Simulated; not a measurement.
# Simulated XPS, UPS and emission spectra of Hf3N4

Wanted: projected DOS of Hf3N4, weighted into photoemission and X-ray emission spectra, at several levels of theory. Spin–orbit coupling is left out of the bands throughout.

Main program and level: unnamed code; DFT, PBE, plane-wave PAW, default files, scalar-relativistic, in the first sound run; inputs show where later runs differ.

## 1. The structure

Symmetry: I-43d, No. 220, cubic system. The conventional cell has a = 6.701 Å, b = 6.701 Å, c = 6.701 Å, α = 90.00°, β = 90.00°, γ = 90.00°. Nearest to Hf lie 8 N at 2.18 to 2.47 Å. N has 6 Hf at 2.18 to 2.47 Å nearest. Farther neighbours and most contacts between anions are not listed.

As a file:

```
Hf N
1.0
    -3.35050    3.35050    3.35050
     3.35050   -3.35050    3.35050
     3.35050    3.35050   -3.35050
Hf N
6 8
Direct
  0.87500 0.12500 0.75000
  0.62500 0.37500 0.25000
  0.12500 0.75000 0.87500
  0.75000 0.87500 0.12500
  0.37500 0.25000 0.62500
  0.25000 0.62500 0.37500
  0.50000 0.00000 0.87400
  0.00000 0.37400 0.50000
  0.62600 0.62600 0.62600
  0.37400 0.50000 0.00000
  0.00000 0.87400 0.50000
  0.50000 0.00000 0.37400
  0.87400 0.50000 0.00000
  0.12600 0.12600 0.12600
```

## 2. Self-consistent run, DOS and bands

The base run gives the projected DOS, from which the spectra are built. The DOS is taken on a denser mesh than the density.

The input, input.yaml:

```yaml
crystal:
  lattice:
    - [-3.3505, 3.3505, 3.3505]
    - [3.3505, -3.3505, 3.3505]
    - [3.3505, 3.3505, -3.3505]
  atoms:
    - { symbol: Hf, position: [0.875, 0.125, 0.75] }
    - { symbol: Hf, position: [0.625, 0.375, 0.25] }
    - { symbol: Hf, position: [0.125, 0.75, 0.875] }
    - { symbol: Hf, position: [0.75, 0.875, 0.125] }
    - { symbol: Hf, position: [0.375, 0.25, 0.625] }
    - { symbol: Hf, position: [0.25, 0.625, 0.375] }
    - { symbol: "N", position: [0.5, 0.0, 0.874] }
    - { symbol: "N", position: [0.0, 0.374, 0.5] }
    - { symbol: "N", position: [0.626, 0.626, 0.626] }
    - { symbol: "N", position: [0.374, 0.5, 0.0] }
    - { symbol: "N", position: [0.0, 0.874, 0.5] }
    - { symbol: "N", position: [0.5, 0.0, 0.374] }
    - { symbol: "N", position: [0.874, 0.5, 0.0] }
    - { symbol: "N", position: [0.126, 0.126, 0.126] }
kpoints:
  mp_grid: { grid: [6, 6, 6] }
  band_path:
    path:
      - [[0.0, 0.0, 0.0], [0.5, -0.5, 0.5], [0.0, 0.0, 0.5], [0.0, 0.0, 0.0], [0.25, 0.25, 0.25], [0.5, -0.5, 0.5]]
      - [[0.25, 0.25, 0.25], [0.0, 0.0, 0.5]]
    npoints: 10
scf:
  occupations: { method: fermi_dirac, width: 0.02 }
  n_extra_bands: 32
hamiltonian:
  xc: pbe
  pseudopotentials: { kind: paw }
output:
  forces: true
  stress: true
  dos:
    projected: true
    de: 0.05
    e_range: [-30, 12]
    nscf_kmesh: { grid: [8, 8, 8] }
  fatbands: true
```

Launch:

```sh
> dft run input.yaml --threads 4 --pin off --max-ram 8192MiB --backend cpu --events-out ev --progress --plain --runs-dir out
```

Numbers of over 12 decimals in the logs are rounded to 6 here.

Log:

```text
scf.n_extra_bands = 32 over 98 filled bands (N_el = 196.0): the run solves 130 bands
Engine: dft, x86_64-unknown-linux-gnu
Pseudopotentials: kind: paw
Pseudopotential: Hf, paw, valence charge 26, recommended cutoff 420 eV (normal), Hf.paw
Pseudopotential: N, paw, valence charge 5, recommended cutoff 420 eV (normal), N.paw
Functional definition: PBE
  parameter kappa = 0.804
  parameter beta = 0.066725
  exchange = pbe_x(kappa = kappa, mu = beta*pi^2/3)
  correlation = pbe_c(beta = beta)
Crystal: 14 atoms, lattice volume = 150.449 Å³
Basis set: ecut = 420 eV, 2899 PW (Γ), exchange–correlation on 80×80×80 points (8 copies of the dense FFT grid, shifted against one another)
Bands: 130, of which v1, the nominal top of the filled ones, is band 98 counted from 1 (97 counted from 0)
Symmetry: 24 space group operations
Space group: I-43d (ITA 220), of the structure as read, at distance tolerance 5.3e-5 Å
k-points: 16 of 216 (time reversal used)
Non-local potential: Hf, projectors of the file, l = 0: 3, l = 1: 2, l = 2: 2, l = 3: 3
Non-local potential: N, projectors of the file, l = 0: 2, l = 1: 2, l = 2: 1
PAW form: soft (Blöchl's): semilocal exchange-correlation on the pseudo side does not see the compensation charge
PAW one-centre angular grid: Hf, 590 points (default); XC on 64 Gauss nodes
PAW one-centre angular grid: N, 110 points (default); XC on 64 Gauss nodes
Initial density: superposition of atomic densities (neutral atoms: chi_scale 0, normalization atom), corrected by the library's trained network
Initial wavefunctions: pseudopotential atomic-orbital guess
Functional: x = pbe(κ = 0.804, μ = 0.219515), c = pbe(β = 0.066725)
SCF iter   1: F=—  HF=-97421.259367 eV  |F-HF|=—  |Δ(HF+E_count)|=         —  Δρ=3.49e-3  dr2=5.74e-3  ethr=1.77e-3  ⟨swp⟩=4.9  Hψ=6179  notcnv=0  defer=102
preconditioner: auto → Resta (q_TF=auto, 2.851 Å⁻¹)  ε∞=5.6  [insulator: Δε(μ)=1.004 eV  Ē_g=19.241 eV  σ=0.020 eV  W_gap=1.00  n_scr=54 (ndim 8)  ℏωp=41.1 eV  f_vac=0.000  D(μ)=0.00/eV (n_scr^D=0)  ε∞_Penn≈5.6]
SCF iter   2: F=—  HF=-97421.260922 eV  |F-HF|=—  |Δ(HF+E_count)|=   1.55e-3  Δρ=1.95e-3  dr2=1.87e-3  ethr=2.93e-6  ⟨swp⟩=2.0  Hψ=3719  notcnv=0  defer=409
SCF iter   3: F=—  HF=-97421.262225 eV  |F-HF|=—  |Δ(HF+E_count)|=   1.30e-3  Δρ=2.51e-4  dr2=5.97e-5  ethr=9.52e-7  ⟨swp⟩=2.0  Hψ=3021  notcnv=0  defer=409
SCF iter   4: F=—  HF=-97421.262215 eV  |F-HF|=—  |Δ(HF+E_count)|=   9.40e-6  Δρ=1.32e-4  dr2=1.60e-5  ethr=3.04e-8  ⟨swp⟩=2.0  Hψ=3220  notcnv=0  defer=409
SCF iter   5: F=—  HF=-97421.262214 eV  |F-HF|=—  |Δ(HF+E_count)|=   1.39e-6  Δρ=5.49e-5  dr2=3.34e-6  ethr=8.18e-9  ⟨swp⟩=2.1  Hψ=2920  notcnv=0  defer=409
SCF iter   6: F=—  HF=-97421.262215 eV  |F-HF|=—  |Δ(HF+E_count)|=   1.61e-6  Δρ=1.69e-5  dr2=3.98e-7  ethr=1.70e-9  ⟨swp⟩=2.0  Hψ=2494  notcnv=0  defer=409
SCF iter   7: F=-97421.262216 eV  HF=-97421.262216 eV  |F-HF|=7.57e-9  |Δ(HF+E_count)|=   1.41e-7  Δρ=3.69e-6  dr2=2.11e-8  ethr=5.10e-11  ⟨swp⟩=8.9  Hψ=9646  notcnv=0
SCF 1 converged in 7 iterations: F = -97421.262216 eV  dr2 = 2.11e-8
  greatest PAW one-centre occupation: 0.999 electrons in one spin orbital (limit 2), on the Hf atom at site 5 (counted from 0), in its partial waves of l = 0
NSCF: frozen V_eff on 62 k-points
NSCF: frozen V_eff on 29 k-points
SCF converged after 7 iterations
Free energy (F): -97421.262216 eV
Harris-Foulkes:  -97421.262216 eV  (|F-HF|=7.57e-9)
Internal energy: -97421.262216 eV  (E = F + TS)
E sigma→0 (E₀):  -97421.262216 eV
Fermi energy:    21.751338 eV
--- Per-component energies (eV) ---
  E_band       = 1000.844903
  E_kinetic    = 3592.360497
  E_local      = -29164.957222  (includes V_loc(G=0)·N_el)
  E_nonlocal   = -7095.453665
  E_hartree    = 13750.862903
  E_xc         = -2290.149257
  E_vxc        = -2221.321263  (∫ρ·V_xc dr)
  E_paw        = -42582.791109  (= ΣΔE_a)
  E_vpaw       = 8388.500084  (= ΣTr[D̂ρ^β])
  E_aug_tail   = 0.000764  (compensation charges beyond the density's cutoff)
  E_ewald      = -33631.135126
  E_smearing   = -0.000000  (= −TS)
  E_closure    = -0.000000  (closes the sum)
  Σ components = -97421.262216   (vs F -97421.262216, Δ=0.00e0)
--- Forces (eV/Å), atoms counted from 1 ---
  atom   1  Hf    -0.00000000     0.00000000    -0.00000000
  atom   2  Hf    -0.00000000     0.00000000     0.00000000
  atom   3  Hf    -0.00000000    -0.00000000    -0.00000000
  atom   4  Hf    -0.00000000    -0.00000000     0.00000000
  atom   5  Hf    -0.00000000    -0.00000000    -0.00000000
  atom   6  Hf    -0.00000000     0.00000000     0.00000000
  atom   7  N     -0.18283608    -0.18283608     0.18283608
  atom   8  N     -0.18283608     0.18283608    -0.18283608
  atom   9  N      0.18283608     0.18283608     0.18283608
  atom  10  N      0.18283608    -0.18283608    -0.18283608
  atom  11  N     -0.18283608     0.18283608    -0.18283608
  atom  12  N     -0.18283608    -0.18283608     0.18283608
  atom  13  N      0.18283608    -0.18283608    -0.18283608
  atom  14  N      0.18283608     0.18283608     0.18283608
  max |Σ_I F_I| component: 3.61e-16 eV/Å
--- Stress (GPa, compression-positive) ---
        6.534034      -0.000000       0.000000
        0.000000       6.534034       0.000000
       -0.000000       0.000000       6.534034
  P = ⅓ Tr σ = 6.5340 GPa (65.340 kbar)
--- Band table (eV; the first three rows and the last of 16) ---
  k-point 0: bands = [... 94 lower, 19.9301, 21.2448, 21.2448, 21.2448, 22.2496, 22.2496, 23.1329, 23.1329, ... 28 higher]
  k-point 1: bands = [... 94 lower, 19.8785, 20.6944, 21.0036, 21.1247, 22.6304, 22.7046, 23.4050, 23.4383, ... 28 higher]
  k-point 2: bands = [... 94 lower, 19.8304, 20.0248, 20.3846, 20.7701, 23.3624, 23.4793, 23.7370, 24.0185, ... 28 higher]
  k-point 15: bands = [... 94 lower, 20.6581, 20.6581, 20.6581, 20.6581, 25.0482, 25.0482, 25.0482, 25.0482, ... 28 higher]
```

The job ended after 56 s (4 threads of AMD EPYC 7B13 (Zen 3), shared host; peak memory 1.3 GiB).

Reading the cycles: dr2 is the Hartree energy of the density residual (eV), the measure of convergence; HF is the Harris–Foulkes estimate of the energy, which meets the free energy F at convergence.

Numbers from this step:

- free energy: -97421.2622 eV
- Fermi energy: 21.75 eV
- symmetry operations: 24
- pressure: 6.534 GPa
- gap on the k-mesh: 1.005 eV
- zero of energy: valence-band maximum
- share of occupied states in no projected shell: 0.0025 of the occupied states in the window
- gap on the path: 1.005 eV
- least direct gap on the path: 1.005 eV
- valence top on path: 0 eV

The electronic bands at the labelled points (eV, zero at the valence-band maximum; v1 is the highest filled band, c1 the lowest empty one):

```csv
point,v4,v3,v2,v1,c1,c2,c3,c4
Γ,-1.31,0.00,0.00,0.00,1.00,1.00,1.89,1.89
halfway,-1.23,-1.23,-0.49,-0.49,2.10,2.69,2.69,2.74
H,-0.59,-0.59,-0.59,-0.59,3.80,3.80,3.80,3.80
halfway,-1.09,-1.09,-0.79,-0.79,2.87,2.87,3.20,3.20
N,-1.56,-1.56,-0.88,-0.88,2.62,2.62,2.68,2.68
halfway,-1.32,-1.02,-0.52,-0.28,1.74,1.86,2.38,2.47
Γ,-1.31,0.00,0.00,0.00,1.00,1.00,1.89,1.89
halfway,-1.60,-1.36,-0.52,-0.52,2.02,2.02,2.59,2.59
P,-1.80,-1.80,-1.42,-1.42,2.76,2.76,3.26,3.26
halfway,-1.42,-1.42,-0.90,-0.90,2.84,2.86,2.86,2.98
H,-0.59,-0.59,-0.59,-0.59,3.80,3.80,3.80,3.80
jump to P,-1.80,-1.80,-1.42,-1.42,2.76,2.76,3.26,3.26
halfway,-1.63,-1.63,-1.05,-1.05,2.57,2.57,2.84,2.84
N,-1.56,-1.56,-0.88,-0.88,2.62,2.62,2.68,2.68
```

Of the projections kept (Hf s, Hf d, Hf f, N s, N p, not projected), the largest for each band there; the rest of the weight can lie on other orbitals:

```csv
point,v4,v3,v2,v1,c1,c2,c3,c4
Γ,N p 0.85,N p 0.96,N p 0.96,N p 0.96,Hf d 0.91,Hf d 0.91,Hf d 0.90,Hf d 0.90
H,N p 0.85,N p 0.84,N p 0.85,N p 0.85,Hf d 0.59,Hf d 0.59,Hf d 0.59,Hf d 0.59
N,N p 0.82,N p 0.82,N p 0.79,N p 0.79,Hf d 0.71,Hf d 0.71,Hf d 0.66,Hf d 0.66
Γ,N p 0.85,N p 0.96,N p 0.96,N p 0.96,Hf d 0.91,Hf d 0.91,Hf d 0.90,Hf d 0.90
P,N p 0.77,N p 0.77,N p 0.79,N p 0.79,Hf d 0.79,Hf d 0.79,Hf d 0.70,Hf d 0.70
H,N p 0.84,N p 0.85,N p 0.84,N p 0.84,Hf d 0.59,Hf d 0.59,Hf d 0.59,Hf d 0.59
```

The DOS has structure finer than the step of the table below, so its rows give means over 2 eV, whole bins alone (the curve runs from -17.5 to 9.73 eV). Peaks (eV: height): total -11.4: 606; Hf 4f -11.4: 603; N 2p -4.3: 9.11, -2.9: 10.8, -2.3: 11.7, -2.0: 9.61; Hf 5d 5.0: 10.5, 5.6: 15.4, 6.1: 11.2, 7.0: 11.2; N 2s -14.2: 5.44, -13.6: 10.7, -13.2: 11.3, -11.3: 2.00.

* holds the states left over by the projection beside any projected weight of its own. Table of DOS by E, zero at the valence-band maximum; means over each step; values in states/eV/cell:

```csv
E (eV),total,Hf 4f,N 2p,Hf 5d,N 2s,Hf 6s,Hf 6p*
-16,0.378,9.5e-4,0.00373,0.00553,0.188,0.172,0.00767
-14,7.39,0.324,0.0711,1.40,4.86,0.525,0.202
-12,42.2,41.5,0.104,0.135,0.392,0.0256,0.0209
-10,0.0192,0.0164,4.4e-5,6.2e-4,0.00213,6.9e-6,8.5e-5
-8,0,0,0,0,0,0,0
-6,4.38,0.0191,2.56,1.29,0.101,0.339,0.0632
-4,8.16,0.0291,5.24,2.43,0.116,0.157,0.188
-2,9.50,0.0380,6.83,2.16,0.168,0.112,0.191
0,1.96,0.0102,1.67,0.202,0.0168,0.00634,0.0470
2,3.68,0.00529,0.713,2.69,0.152,0.0405,0.0792
4,6.91,0.00632,1.15,5.09,0.346,0.137,0.173
6,12.1,0.00488,1.90,8.78,0.655,0.466,0.292
8,4.06,0.00114,0.920,2.39,0.212,0.291,0.242
```

Sums over each group's atoms; a table of it gives point samples, which can step over narrow peaks. The DOS of the group by E, zero at the valence-band maximum; values in states/eV:

```csv
E (eV),Hf1: Hf 4f,N7: N 2p,Hf1: Hf 5d,Hf1: Hf 6s,N7: N 2s
-17,0,0,0,0,0
-16,0,1.7e-4,1.8e-4,0.0408,0.0342
-15,0.00583,0.0201,0.0409,0.535,0.735
-14,0.101,0.0629,1.00,0.524,3.26
-13,0.748,0.0338,0.918,0.0243,4.33
-12,0,0,0,0,0
-11,0.921,0.00250,0.0351,3.9e-4,0.120
-10,0,0,0,0,0
-9,0,0,0,0,0
-8,0,0,0,0,0
-7,0,0.00120,7.6e-4,2.6e-4,1.4e-5
-6,0.0256,2.88,1.51,0.498,0.153
-5,0.0200,3.10,1.53,0.242,0.120
-4,0.0421,6.90,3.20,0.214,0.130
-3,0.0332,7.91,3.70,0.165,0.133
-2,0.0545,8.82,2.75,0.220,0.286
-1,0.0321,5.09,0.779,0.0320,0.0674
0,0.00102,0.197,0.00507,1.0e-4,5.7e-4
1,0,0.00197,0.0168,3.9e-5,4.0e-5
2,0.00279,0.291,1.37,0.0111,0.0377
3,0.00785,1.30,3.72,0.0687,0.250
4,0.00637,1.17,4.79,0.0833,0.183
5,0.00612,1.67,8.28,0.241,0.963
6,0.00439,1.74,8.84,0.489,0.697
7,0.00373,2.59,9.31,0.665,0.381
8,0,0.155,0.342,0.0924,0.0941
9,0.00159,1.23,2.73,0.497,0.575
```

This run's widths, added to any smearing of the DOS itself: Gaussian 0.35 eV, Lorentzian 0.05 eV plus 0.08 an eV of depth. Intensity against binding energy, zero at the valence-band maximum; values in % of the maximum within 13 eV:

```csv
binding energy (eV),21.2 eV,60 eV,1486.7 eV,8047.8 eV
-1,1.34,1.08,0.179,0.256
0,7.00,5.29,0.237,0.429
1,55.5,39.4,0.594,2.32
2,93.5,61.3,1.11,5.66
3,86.0,53.2,1.20,6.18
4,83.7,51.4,1.33,6.46
5,63.6,39.2,1.31,5.57
6,37.0,23.3,1.31,4.17
7,7.30,5.88,1.41,2.01
8,2.15,3.80,2.24,2.45
9,1.14,5.50,4.41,4.58
10,0.727,13.4,12.4,12.6
11,-,70.5,70.0,70.1
12,-,46.3,43.1,43.7
13,-,27.2,10.2,13.5
14,-,24.2,4.77,8.99
15,-,9.53,2.30,4.11
16,-,3.93,1.32,2.00
17,-,2.02,0.859,1.14
```

Maxima picked by a test of local sharpness, so broad peaks and shoulders can be missing; peaks within 0.45 eV of a curve's cut are left out. Valence peaks, by row:

```csv
photon energy (eV),binding energy (eV),height (% of the maximum within 13 eV),main shell,its share (%)
21.2,4.243,89.91,N 2p,60.11
21.2,2.743,98.81,N 2p,63.3
21.2,2.243,100,N 2p,65.87
21.2,0.8426,58.21,N 2p,81.64
60,13.44,30.29,N 2s,63.51
60,11.39,100,Hf 4f,94.94
60,4.243,55.12,N 2p,77.89
60,2.743,61.83,N 2p,80.35
60,2.243,64.07,N 2p,81.66
60,0.8426,41.67,N 2p,90.58
1487,11.39,100,Hf 4f,99.83
8048,11.39,100,Hf 4f,98.97
8048,4.293,6.976,Hf 5d,83.31
```

Shapes are the site's partial DOS without matrix elements, which overweights lines from ligand s bands. Intensity against emission energy less the core level's binding energy, zero at the valence-band maximum; read off at these points; values in % of the unpolarised maximum:

```csv
emission energy less the core level's binding energy (eV),Hf L-beta5,N K
-17.00,16.0,0.212
-16.50,18.4,0.249
-16.00,21.2,0.309
-15.50,24.3,0.410
-15.00,27.5,0.565
-14.50,30.5,0.774
-14.00,32.7,0.998
-13.50,33.9,1.10
-13.00,34.1,0.971
-12.50,33.3,0.912
-12.00,32.2,1.26
-11.50,31.1,2.07
-11.00,30.4,1.76
-10.50,30.3,1.16
-10.00,30.8,1.04
-9.50,32.3,1.11
-9.00,34.8,1.32
-8.50,38.4,1.68
-8.00,43.3,2.31
-7.50,49.5,3.56
-7.00,57.1,7.01
-6.50,65.7,16.9
-6.00,74.7,33.0
-5.50,83.3,49.0
-5.00,90.7,57.9
-4.50,96.2,77.3
-4.27,98.0,81.8
-4.00,99.3,76.8
-3.67,100.0,61.9
-3.50,99.9,55.4
-3.00,97.8,81.2
-2.50,93.1,95.5
-2.17,88.7,99.9
-2.00,86.0,97.2
-1.50,77.2,73.0
-1.00,67.4,67.7
-0.50,57.6,44.6
0.00,48.6,10.2
0.50,40.8,2.99
1.00,34.2,1.89
```

Sums over each group's atoms; left-over states aren't shared out by site. Site centres, by row:

```csv
group,element,shell,occupied states,centre of occupied part (eV),centre up to the window's top (eV)
Hf1,Hf,6s,2.673,-9.888,-2.181
Hf1,Hf,5d,15.26,-5.651,2.606
Hf1,Hf,4f,83.96,-11.37,-11.36
N7,N,2s,11.68,-12.91,-8.567
N7,N,2p,32.96,-3.261,-0.9137
```

Recipe: projected DOS times atomic cross section and asymmetry factor (unpolarised light, 54.7° from the beam), occupied states only, Fermi edge at 300 K, a Lorentzian width of 0.05 eV growing by 0.08 eV per eV of binding energy, and a resolution of 0.35 eV. Curves are cut 10 eV under the photon energy, above any shell that the free atom's threshold puts out of reach, or at the lower edge of the window: 10.3 eV at 21.2 eV, 17.5 eV at 60 eV, 17.5 eV at 1486.7 eV and 17.5 eV at 8047.8 eV. A star in tables and legends marks shells that hold the states left over by the projection (0.2 % of the filled ones), a stand-in for orbitals that the files don't project on. Matrix elements of the solid and inelastic losses aren't modelled, nor non-dipole terms, which matter above 3 keV.

How the area divides among the shells (%):

```csv
shell,21.2 eV,60 eV,1486.7 eV,8047.8 eV
Hf 6s,0.0,0.1,0.1,2.1
Hf 5d,34.9,11.6,2.4,14.9
Hf 4f,0.0,31.5,96.3,78.8
N 2s,0.0,11.0,1.1,3.7
N 2p,65.0,45.8,0.1,0.1
```

Cross sections used, in Mb an electron:

```csv
shell,21.2 eV,60 eV,1486.7 eV,8047.8 eV
Hf 6s,0.019,0.012,2.0e-4,1.0e-5
Hf 5d,4.4,0.33,1.0e-3,1.2e-5
Hf 4f,-,0.17,0.0073,1.2e-5
N 2s,-,0.42,5.8e-4,4.1e-6
N 2p,3.1,0.61,2.8e-5,3.6e-8
```

At this lattice the functional leaves a pressure of 6.5 GPa, which widens the bands against the functional's own equilibrium.

[end of part 1 of 3]

[Logs are printed without paths, hosts, clocks, repeated set-up lines and the standing remarks that a program may print on its own settings, such as how far it seeks lower states.]

[Hosts, paths, dates, database ids (printed as entryN), source tags and the programs' standing remarks are cut or masked in the printed files.]

[Maps of the electrostatic potential energy from the program leave out the sawtooth potential of an applied field or a dipole correction, so their vacuum need not be flat; work functions include it.]

[Peak lists hold at most the 14 tallest peaks of each spectrum; further lines can be left out.]
